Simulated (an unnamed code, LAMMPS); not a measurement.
# Molecular dynamics of glassy 64SiO2-36Na2O (mol %) (84 atoms)

Wanted: a short trajectory of glassy 64SiO2-36Na2O (mol %) (84 atoms) with its pair distributions.

Calculated with the unnamed code; Kohn-Sham DFT, PBE, PAW (set soft_2), plane waves.

## Step 1: Starting point

The cell holds 84 atoms: 18 Si, 20 Na and 46 O. Cell: a = 10.469 Å, b = 10.469 Å, c = 10.469 Å, α = 90.0°, β = 90.0°, γ = 90.0°. 84 atoms (18 Si, 20 Na, 46 O) placed at random at 2.46 g/cm³, melted at 4000 K for 10 ps at fixed volume with the Morse and Coulomb pair potential with partial charges (Pedone, Malavasi, Menziani, Cormack and Segre, J. Phys. Chem. B 110, 11780 (2006)). Quenched from 4000 K to 300 K at 10 K/ps and fixed volume, held 10 ps at zero pressure, then minimised at fixed cell.

Before any run, some limits are plain. The quench rate of 10 K/ps far exceeds what a furnace or splat quench reaches, so expect more defects and frozen-in strain than in a real sample. The network of bonds at the start is that of the classical potential that made the cell. Sampling is at Γ alone, for a cell whose shortest periodic width is 10 Å.

## Step 2: Making the structure

A classical potential makes the cell.

This step: classical MD, Morse and Coulomb pair potential with partial charges (Pedone, Malavasi, Menziani, Cormack and Segre, J. Phys. Chem. B 110, 11780 (2006)) (LAMMPS 22 Jul 2025 - Update 4).

in.lmp reads:

```
# melt-quench of Si18Na20O46
units metal
atom_style charge
boundary p p p
region box block 0 10.4692 0 10.4692 0 10.4692
create_box 3 box
mass 1 28.0850   # Si
mass 2 22.9898   # Na
mass 3 15.9990   # O
create_atoms 1 random 18 33089 NULL overlap 1.5 maxtry 2000
create_atoms 2 random 20 33096 NULL overlap 1.5 maxtry 2000
create_atoms 3 random 46 33103 NULL overlap 1.5 maxtry 2000
pair_style hybrid/overlay pedone 5.5 coul/long 8.0
pair_coeff * * coul/long
pair_coeff 1 3 pedone 0.340554 2.006700 2.100000 1   # Si-O
pair_coeff 2 3 pedone 0.023363 1.763867 3.006315 5   # Na-O
pair_coeff 3 3 pedone 0.042395 1.379316 3.618701 22   # O-O
set type 1 charge 2.4
set type 2 charge 0.6
set type 3 charge -1.2
kspace_style pppm 1.0e-4
neigh_modify delay 0 every 1 check yes
thermo_style custom step time temp pe press density
thermo_modify norm yes
timestep 0.002
thermo 100
min_style cg
minimize 1e-4 1e-4 200 2000
reset_timestep 0
velocity all create 4000 33090 mom yes dist gaussian
fix lim all nve/limit 0.05
fix lan all langevin 4000 4000 0.2 33091 zero yes
thermo 500
run 1000 post no
# [... 10 lines left out ...]
thermo 1666
fix md all npt temp 300 300 0.2 iso 0 0 2
run 5000 post no
unfix md
thermo 100
min_style cg
minimize 0 1e-3 2000 20000
write_dump all custom glass.dump id type xs ys zs modify sort id
```

On the command line:

```
> lmp -in in.lmp -log none -nocite
```

Numbers of over 12 decimals in the logs are rounded to 6 here.

Log:

```text
LAMMPS (22 Jul 2025 - Update 4)
Created orthogonal box = (0 0 0) to (10.4692 10.4692 10.4692)
Created 18 atoms
Created 20 atoms
Created 46 atoms
PPPM initialization ...
  G vector (1/distance) = 0.38608728
  grid = 12 12 12
  estimated relative force accuracy = 4.0987617e-05
   Step          Time           Temp          PotEng         Press         Density
         0   0              0             -1.8108995      537797.58      2.4619791
        91   0.182          0             -12.612941     -7084.704       2.4619791
Minimization stats:
  Stopping criterion = energy tolerance
  Energy initial, next-to-last, final =
     -1.81089946212399  -12.6117146254099   -12.612940959183
  Force two-norm initial, final = 268.18115 2.4616938
  Iterations, force evaluations = 91 116
   Step          Time           Temp          PotEng         Press         Density
         0   0              4000          -12.612941      32862.035      2.4619791
       500   1              2040.2775     -12.414826      37693.964      2.4619791
      1000   2              2100.7108     -12.426911      30594.441      2.4619791
   Step          Time           Temp          PotEng         Press         Density
[... 2 lines left out ...]
      2499   4.998          3816.0242     -12.179239      12687.543      2.4619791
      3332   6.664          3866.9097     -12.154807      79837.066      2.4619791
      4165   8.33           4207.0656     -12.11216       68179.533      2.4619791
      4998   9.996          3601.6542     -12.106584      52804.984      2.4619791
      5831   11.662         4278.8466     -12.204148      62887.563      2.4619791
[... 1 line left out ...]
   Step          Time           Temp          PotEng         Press         Density
[... 12 lines left out ...]
   Step          Time           Temp          PotEng         Press         Density
[... 3 lines left out ...]
    194922   389.844        272.35247     -12.742421     -4231.9392      2.4926809
    196000   392            295.15047     -12.735297     -13528.881      2.4624063
   Step          Time           Temp          PotEng         Press         Density
    196000   392            295.15047     -12.735297     -13528.883      2.4624063
    196019   392.038        295.15047     -12.776078     -7685.2693      2.4624063
Minimization stats:
  Stopping criterion = linesearch alpha is zero
  Energy initial, next-to-last, final =
     -12.7352965753861  -12.7760775809038  -12.7760775809038
  Force two-norm initial, final = 11.133935 0.55584
  Iterations, force evaluations = 19 71
```

## Step 3: Dynamics at 900 K

A Nosé–Hoover thermostat steers the temperature while disturbing the dynamics little. The time step is 1.0 fs.

input.yaml reads:

```yaml
crystal:
  lattice:
    - [10.46859, 0.0, 0.0]
    - [0.0, 10.46859, 0.0]
    - [0.0, 0.0, 10.46859]
  atoms:
    - { symbol: Si, position: [0.24661, 0.20559, 0.28565] }
    - { symbol: Si, position: [0.50878, 0.48685, 0.14978] }
    - { symbol: Si, position: [0.52247, 0.385, 0.69224] }
    - { symbol: Si, position: [0.02753, 0.62422, 0.06582] }
    - { symbol: Si, position: [0.76718, 0.53958, 0.00286] }
    - { symbol: Si, position: [0.16557, 0.19306, 0.99527] }
    - { symbol: Si, position: [0.52909, 0.18424, 0.22817] }
    - { symbol: Si, position: [0.11969, 0.56916, 0.78469] }
    - { symbol: Si, position: [0.85943, 0.31729, 0.36488] }
    - { symbol: Si, position: [0.86736, 0.10298, 0.59227] }
    - { symbol: Si, position: [0.4944, 0.73361, 0.31127] }
    - { symbol: Si, position: [0.09169, 0.00358, 0.44319] }
    - { symbol: Si, position: [0.79972, 0.04854, 0.87116] }
    - { symbol: Si, position: [0.6901, 0.63448, 0.71975] }
    - { symbol: Si, position: [0.34127, 0.43126, 0.91555] }
    - { symbol: Si, position: [0.87529, 0.25868, 0.06395] }
    - { symbol: Si, position: [0.12016, 0.47106, 0.31088] }
    - { symbol: Si, position: [0.54286, 0.8976, 0.78925] }
    - { symbol: Na, position: [0.25122, 0.01009, 0.70773] }
    - { symbol: Na, position: [0.30141, 0.76944, 0.60767] }
    - { symbol: Na, position: [0.41297, 0.96168, 0.45573] }
    - { symbol: Na, position: [0.3266, 0.7279, 0.026] }
    - { symbol: Na, position: [0.58468, 0.11368, 0.54864] }
    - { symbol: Na, position: [0.55227, 0.18214, 0.90701] }
    - { symbol: Na, position: [0.58638, 0.89492, 0.08731] }
    - { symbol: Na, position: [0.78017, 0.62546, 0.31477] }
    - { symbol: Na, position: [0.18601, 0.31561, 0.58564] }
    - { symbol: Na, position: [0.19028, 0.78332, 0.29679] }
    - { symbol: Na, position: [0.34304, 0.96881, 0.06245] }
    - { symbol: Na, position: [0.10106, 0.87553, 0.88811] }
    - { symbol: Na, position: [0.96633, 0.92377, 0.1226] }
    - { symbol: Na, position: [0.66861, 0.81504, 0.51588] }
    - { symbol: Na, position: [0.77044, 0.97153, 0.33104] }
    - { symbol: Na, position: [0.35736, 0.55324, 0.49511] }
    - { symbol: Na, position: [0.00048, 0.62264, 0.53627] }
    - { symbol: Na, position: [0.5549, 0.37518, 0.42518] }
    - { symbol: Na, position: [0.92378, 0.82604, 0.69994] }
    - { symbol: Na, position: [0.85312, 0.38767, 0.67673] }
    - { symbol: O, position: [0.39871, 0.81163, 0.22451] }
    - { symbol: O, position: [0.06632, 0.46368, 0.69378] }
    - { symbol: O, position: [0.18644, 0.07466, 0.90904] }
    - { symbol: O, position: [0.07688, 0.52503, 0.17299] }
    - { symbol: O, position: [0.86246, 0.22216, 0.49008] }
    - { symbol: O, position: [0.62061, 0.7698, 0.74191] }
    - { symbol: O, position: [0.3916, 0.49428, 0.04695] }
    - { symbol: O, position: [0.20452, 0.91643, 0.48405] }
    - { symbol: O, position: [0.26875, 0.53289, 0.82779] }
    - { symbol: O, position: [0.00139, 0.94518, 0.33934] }
    - { symbol: O, position: [0.4845, 0.58013, 0.26686] }
    - { symbol: O, position: [0.82043, 0.39447, 0.01706] }
    - { symbol: O, position: [0.16814, 0.58254, 0.39565] }
    - { symbol: O, position: [0.5868, 0.52664, 0.6777] }
    - { symbol: O, position: [0.22434, 0.35734, 0.2947] }
    - { symbol: O, position: [0.88851, 0.93273, 0.90174] }
    - { symbol: O, position: [0.63462, 0.14695, 0.32353] }
    - { symbol: O, position: [0.0501, 0.56934, 0.9244] }
    - { symbol: O, position: [0.87123, 0.62828, 0.07735] }
    - { symbol: O, position: [0.01164, 0.04643, 0.56981] }
    - { symbol: O, position: [0.21289, 0.16184, 0.14248] }
    - { symbol: O, position: [0.63255, 0.53965, 0.07529] }
    - { symbol: O, position: [0.4646, 0.7393, 0.45801] }
    - { symbol: O, position: [0.45373, 0.8554, 0.90306] }
    - { symbol: O, position: [0.74674, 0.5822, 0.85736] }
    - { symbol: O, position: [0.63621, 0.7852, 0.28822] }
    - { symbol: O, position: [0.62904, 0.28367, 0.67648] }
    - { symbol: O, position: [0.39285, 0.17082, 0.3104] }
    - { symbol: O, position: [0.75043, 0.41794, 0.36737] }
    - { symbol: O, position: [0.40919, 0.36696, 0.59388] }
    - { symbol: O, position: [0.4637, 0.37922, 0.83858] }
    - { symbol: O, position: [0.4677, 0.96565, 0.6783] }
    - { symbol: O, position: [0.65626, 0.99547, 0.84336] }
    - { symbol: O, position: [0.77226, 0.99321, 0.55885] }
    - { symbol: O, position: [0.51629, 0.10514, 0.10379] }
    - { symbol: O, position: [0.87362, 0.25478, 0.21906] }
    - { symbol: O, position: [0.79587, 0.14672, 0.99298] }
    - { symbol: O, position: [0.52665, 0.33918, 0.18824] }
    - { symbol: O, position: [0.10139, 0.7524, 0.08103] }
    - { symbol: O, position: [0.15692, 0.13599, 0.38604] }
    - { symbol: O, position: [0.11495, 0.70869, 0.72937] }
    - { symbol: O, position: [0.24973, 0.31393, 0.94761] }
    - { symbol: O, position: [0.0195, 0.23641, 0.01575] }
    - { symbol: O, position: [0.99525, 0.40175, 0.3725] }
    - { symbol: O, position: [0.8538, 0.12609, 0.74571] }
    - { symbol: O, position: [0.80073, 0.65125, 0.6206] }
kpoints:
  mp_grid: { grid: [1, 1, 1] }
hamiltonian:
  xc: pbe
scf:
  occupations: { method: fermi_dirac, width: 0.05 }
output:
  forces: true
  stress: true
md:
  timestep: 1.0
  n_steps: 200
  ensemble: nvt_nose_hoover
  temperature: 900
  initial_velocities: maxwell_boltzmann
  seed: 3375
```

On the command line:

```
> dft run input.yaml --threads 4 --pin off --max-ram 8192MiB --backend cpu --events-out ev --progress --plain --runs-dir out
```

Log:

```text
Warning: md: disabling space-group detection — thermal motion breaks the input geometry's symmetry, so no spatial operation reduces the k-mesh or symmetrises the density; time reversal is kept, so that k and −k are solved as one point where they differ and the mesh holds both, and exact exchange and, on two spinor components, a DFT+U term hold to it where the run has them: [...]
Warning: output.stress: scf.convergence.dr2_threshold = 8.4e-8 eV (the default of an md: trajectory) is looser than the 8.4e-9 eV advised for a printed stress (1e-10 eV for each atom of the cell: 84). What an SCF threshold leaves in a stress goes as its square root, and in the free energy as the threshold itself, and one threshold admits the most on a small cell: [...]
Engine: dft, aarch64-unknown-linux-gnu
Pseudopotentials: kind: paw
Pseudopotential: Si, paw, valence charge 4, recommended cutoff 420 eV (normal), Si.paw
Pseudopotential: Na, paw, valence charge 9, recommended cutoff 420 eV (normal), Na.paw
Pseudopotential: O, paw, valence charge 6, recommended cutoff 420 eV (normal), O.paw
[... 5 lines on functional and potentials left out ...]
Crystal: 84 atoms, lattice volume = 1147.267 Å³
Basis set: ecut = 420 eV, 22575 PW (Γ), exchange–correlation on 144×144×144 points (8 copies of the dense FFT grid, shifted against one another)
Bands: 348, of which v1, the nominal top of the filled ones, is band 264 counted from 1 (263 counted from 0)
Symmetry: 1 space group operations
k-points: 1
[... 7 lines on functional and potentials left out ...]
Initial density: superposition of atomic densities (neutral atoms: chi_scale 0, normalization atom), corrected by the library's trained network
Initial wavefunctions: pseudopotential atomic-orbital guess
Functional: x = pbe(κ = 0.804, μ = 0.219515), c = pbe(β = 0.066725)
SCF iter   1: F=—  HF=-67358.408415 eV  |F-HF|=—  |Δ(HF+E_count)|=         —  Δρ=1.68e-3  dr2=3.27e-2  ethr=1.77e-3  ⟨swp⟩=5.0  Hψ=1326  notcnv=0  defer=70
preconditioner: auto → Resta (q_TF=auto, 2.397 Å⁻¹)  ε∞=2.6  [insulator: Δε(μ)=3.266 eV  Ē_g=19.186 eV  σ=0.050 eV  W_gap=1.00  n_scr=250 (ndim 8)  ℏωp=24.2 eV  f_vac=0.165  D(μ)=0.00/eV (n_scr^D=0)  ε∞_Penn≈2.6]
SCF iter   2: F=—  HF=-67358.413376 eV  |F-HF|=—  |Δ(HF+E_count)|=   4.96e-3  Δρ=9.66e-4  dr2=9.07e-3  ethr=6.18e-6  ⟨swp⟩=2.0  Hψ=663  notcnv=0  defer=75
SCF iter   3: F=—  HF=-67358.416129 eV  |F-HF|=—  |Δ(HF+E_count)|=   2.75e-3  Δρ=3.98e-4  dr2=2.51e-3  ethr=1.72e-6  ⟨swp⟩=2.0  Hψ=419  notcnv=0  defer=75
SCF iter   4: F=—  HF=-67358.417315 eV  |F-HF|=—  |Δ(HF+E_count)|=   1.19e-3  Δρ=1.30e-4  dr2=2.07e-4  ethr=4.76e-7  ⟨swp⟩=2.0  Hψ=419  notcnv=0  defer=75
SCF iter   5: F=—  HF=-67358.417371 eV  |F-HF|=—  |Δ(HF+E_count)|=   5.60e-5  Δρ=7.73e-5  dr2=6.10e-5  ethr=3.92e-8  ⟨swp⟩=2.0  Hψ=517  notcnv=0  defer=75
SCF iter   6: F=—  HF=-67358.418520 eV  |F-HF|=—  |Δ(HF+E_count)|=   1.15e-3  Δρ=3.12e-5  dr2=1.01e-5  ethr=1.16e-8  ⟨swp⟩=2.0  Hψ=524  notcnv=0  defer=75
SCF iter   7: F=—  HF=-67358.418523 eV  |F-HF|=—  |Δ(HF+E_count)|=   3.32e-6  Δρ=8.20e-6  dr2=8.76e-7  ethr=1.91e-9  ⟨swp⟩=2.0  Hψ=429  notcnv=0  defer=75
SCF iter   8: F=—  HF=-67358.418524 eV  |F-HF|=—  |Δ(HF+E_count)|=   9.61e-7  Δρ=5.29e-6  dr2=2.97e-7  ethr=1.66e-10  ⟨swp⟩=2.0  Hψ=500  notcnv=0  defer=75
SCF iter   9: F=-67358.418524 eV  HF=-67358.418524 eV  |F-HF|=1.52e-8  |Δ(HF+E_count)|=   1.23e-7  Δρ=1.63e-6  dr2=3.17e-8  ethr=1.59e-11  ⟨swp⟩=2.0  Hψ=1110  notcnv=0
SCF 1 converged in 9 iterations: F = -67358.418524 eV  dr2 = 3.17e-8
[... from here on, the SCF cycles and remarks between the steps are left out, and one step in 2 is shown ...]
md step     0: t =     0.00 fs  T =   900.0 K  F+E_penalty+E_count = -67358.41852414 eV  E_kin = 9.655722 eV  conserved = -67348.76280222 eV  P_inst = 6.6144 GPa  (9 SCF iters)
[...]
md step    11: t =    11.00 fs  T =   728.7 K  F+E_penalty+E_count = -67356.56644348 eV  E_kin = 7.817738 eV  conserved = -67348.75574332 eV  P_inst = 2.9592 GPa  (4 SCF iters)
md step    13: t =    13.00 fs  T =   720.0 K  F+E_penalty+E_count = -67356.47123743 eV  E_kin = 7.724894 eV  conserved = -67348.75780870 eV  P_inst = 1.7743 GPa  (4 SCF iters)
md step    15: t =    15.00 fs  T =   693.7 K  F+E_penalty+E_count = -67356.18225910 eV  E_kin = 7.442092 eV  conserved = -67348.75719137 eV  P_inst = 0.7590 GPa  (4 SCF iters)
md step    17: t =    17.00 fs  T =   650.8 K  F+E_penalty+E_count = -67355.71342240 eV  E_kin = 6.982033 eV  conserved = -67348.75504596 eV  P_inst = -0.0050 GPa  (4 SCF iters)
md step    19: t =    19.00 fs  T =   601.7 K  F+E_penalty+E_count = -67355.17752903 eV  E_kin = 6.455784 eV  conserved = -67348.75308319 eV  P_inst = -0.4989 GPa  (3 SCF iters)
md step    21: t =    21.00 fs  T =   557.1 K  F+E_penalty+E_count = -67354.68874112 eV  E_kin = 5.976774 eV  conserved = -67348.75207758 eV  P_inst = -0.7441 GPa  (4 SCF iters)
md step    23: t =    23.00 fs  T =   523.0 K  F+E_penalty+E_count = -67354.31306583 eV  E_kin = 5.611434 eV  conserved = -67348.75170931 eV  P_inst = -0.7817 GPa  (4 SCF iters)
md step    25: t =    25.00 fs  T =   502.5 K  F+E_penalty+E_count = -67354.08106744 eV  E_kin = 5.391126 eV  conserved = -67348.75135893 eV  P_inst = -0.6640 GPa  (4 SCF iters)
[...]
md step   193: t =   193.00 fs  T =   844.3 K  F+E_penalty+E_count = -67354.67171651 eV  E_kin = 9.057918 eV  conserved = -67348.75212542 eV  P_inst = 1.3362 GPa  (4 SCF iters)
md step   195: t =   195.00 fs  T =   825.7 K  F+E_penalty+E_count = -67354.43427098 eV  E_kin = 8.858877 eV  conserved = -67348.75023677 eV  P_inst = 1.0140 GPa  (4 SCF iters)
md step   197: t =   197.00 fs  T =   804.8 K  F+E_penalty+E_count = -67354.17340988 eV  E_kin = 8.634649 eV  conserved = -67348.74931909 eV  P_inst = 0.6732 GPa  (3 SCF iters)
md step   199: t =   199.00 fs  T =   786.1 K  F+E_penalty+E_count = -67353.93728454 eV  E_kin = 8.433871 eV  conserved = -67348.74905345 eV  P_inst = 0.3679 GPa  (4 SCF iters)
md step   200: t =   200.00 fs  T =   777.9 K  F+E_penalty+E_count = -67353.83195113 eV  E_kin = 8.346045 eV  conserved = -67348.74892853 eV  P_inst = 0.2454 GPa  (8 SCF iters)
SCF converged after 8 iterations
Free energy (F): -67353.831951 eV
Harris-Foulkes:  -67353.831951 eV  (|F-HF|=2.92e-8)
Internal energy: -67353.831951 eV  (E = F + TS)
E sigma→0 (E₀):  -67353.831951 eV
Fermi energy:    5.398879 eV
--- Per-component energies (eV) ---
  E_band       = -5332.698995
  E_kinetic    = 11387.704219
  E_local      = -46946.218401  (includes V_loc(G=0)·N_el)
  E_nonlocal   = 4940.207259
  E_hartree    = 17015.120332
  E_xc         = -5214.321640
  E_vxc        = -6236.890167  (∫ρ·V_xc dr)
  E_paw        = -21786.603836  (= ΣΔE_a)
  E_vpaw       = -2507.860078  (= ΣTr[D̂ρ^β])
  E_aug_tail   = 0.114572  (compensation charges beyond the density's cutoff)
  E_ewald      = -26749.834456
  E_smearing   = -0.000000  (= −TS)
  E_closure    = 0.000000  (closes the sum)
  Σ components = -67353.831951   (vs F -67353.831951, Δ=0.00e0)
--- Forces (eV/Å), atoms counted from 1 ---
  atom   1  Si     0.52207578     2.94049025    -3.66062989
  atom   2  Si    -0.77174078     1.20082999    -0.78114424
  atom   3  Si     1.02120911    -1.28450605    -0.48690347
  atom   4  Si    -0.86407889    -2.33152363     0.57518223
  atom   5  Si    -2.69847703     1.10649085    -1.05020295
  atom   6  Si     2.33975062     2.12723058     1.15029463
  atom   7  Si     0.65240784    -2.97222785     0.49728493
  atom   8  Si     0.09837985     1.93147056     0.57779598
  atom   9  Si    -1.35741096     0.20417501    -0.19524292
  atom  10  Si    -2.39916301    -0.87310194    -0.89405547
  atom  11  Si    -1.29115898    -0.82419922     1.97554424
  atom  12  Si     1.86202508    -5.29527590    -0.20160357
  atom  13  Si    -0.72050661    -1.03572854    -0.28814250
  atom  14  Si     0.68069833     0.28201933    -1.11963624
[...]
atom  83  O      0.52062250    -0.83183658     0.87116135
  atom  84  O      1.82933069     0.06860637    -1.67317991
  max |Σ_I F_I| component: 1.34e-4 eV/Å
--- Stress (GPa, compression-positive) ---
        2.380900       0.278815      -1.268385
        0.278816      -1.244797       1.581929
       -1.268385       1.581928      -2.758951
  P = ⅓ Tr σ = -0.5409 GPa (-5.409 kbar)
--- MD trajectory: 200 steps, t = 0.0 → 200.0 fs ---
  final state: T = 777.9 K   F+E_penalty+E_count = -67353.83195113 eV   E_kin = 8.346045 eV
  conserved energy: peak-to-peak 1.748e-2 eV (2.081e-4 eV/atom) over 200.0 fs
```

Elapsed: 17 min, on 4 threads of Arm Neoverse V2, shared host; peak memory 1.5 GiB.

The program notes that the SCF threshold is loose for the stress and it switched symmetry off.

The trajectory, sampled:

```tsv
time (fs)	T (K)	potential (meV/atom)	conserved (meV/atom)
0.0	900	0.0	0.00
13.0	720	23.2	0.06
27.0	498	52.4	0.14
40.0	585	42.9	0.12
53.0	684	33.2	0.08
67.0	717	32.7	0.03
80.0	657	44.3	0.12
93.0	687	44.1	0.16
107.0	697	46.2	0.16
120.0	739	43.5	0.09
133.0	793	39.0	0.08
147.0	764	45.4	0.15
160.0	772	47.0	0.16
173.0	843	40.6	0.13
187.0	818	46.6	0.14
200.0	778	54.6	0.17
```

Mean square displacement from the first frame to the last: Si 0.076 Å², Na 0.46 Å², O 0.17 Å².

The mean square displacement by time lag:

```tsv
time lag (fs)	Na (Å²)	O (Å²)	Si (Å²)
1.0	7.3e-5	1.1e-4	6.4e-5
5.0	0.00180	0.00274	0.00155
9.0	0.00577	0.00837	0.00467
13.0	0.0119	0.0160	0.00878
17.0	0.0199	0.0246	0.0131
21.0	0.0298	0.0333	0.0172
25.0	0.0413	0.0418	0.0207
29.0	0.0543	0.0500	0.0236
34.0	0.0722	0.0602	0.0268
38.0	0.0876	0.0683	0.0291
42.0	0.104	0.0762	0.0312
46.0	0.120	0.0833	0.0332
50.0	0.137	0.0893	0.0348
54.0	0.155	0.0940	0.0360
58.0	0.172	0.0975	0.0371
62.0	0.189	0.100	0.0382
67.0	0.210	0.104	0.0399
71.0	0.226	0.107	0.0416
75.0	0.242	0.111	0.0435
79.0	0.258	0.115	0.0455
83.0	0.272	0.119	0.0475
87.0	0.287	0.122	0.0493
91.0	0.300	0.126	0.0510
95.0	0.313	0.129	0.0526
100.0	0.327	0.134	0.0546
```

Over the second half of 200 fs the temperature averages 773 K, rising from about 727 to 810 K (means over the first and last quarter of that half). The conserved energy stays within 0.21 meV/atom, peak to peak. From first frame to last Na has the largest mean square displacement, 0.46 Å² at the end; the farthest move is 1.79 Å. The count of bonds goes from 160 in the first frame to 168 in the last, by one set of cutoffs: 11 pairs passed out of them and 19 came within. The run spans 0.20 ps, too short for its means to be equilibrium values.

(Part 1 of 3 ends here.)

[Logs are printed without paths, hosts, clocks, repeated set-up lines and the standing remarks that a program may print on its own settings, such as how far it seeks lower states.]

[Hosts, paths, dates, database ids (printed as entryN), source tags and the programs' standing remarks are cut or masked in the printed files.]
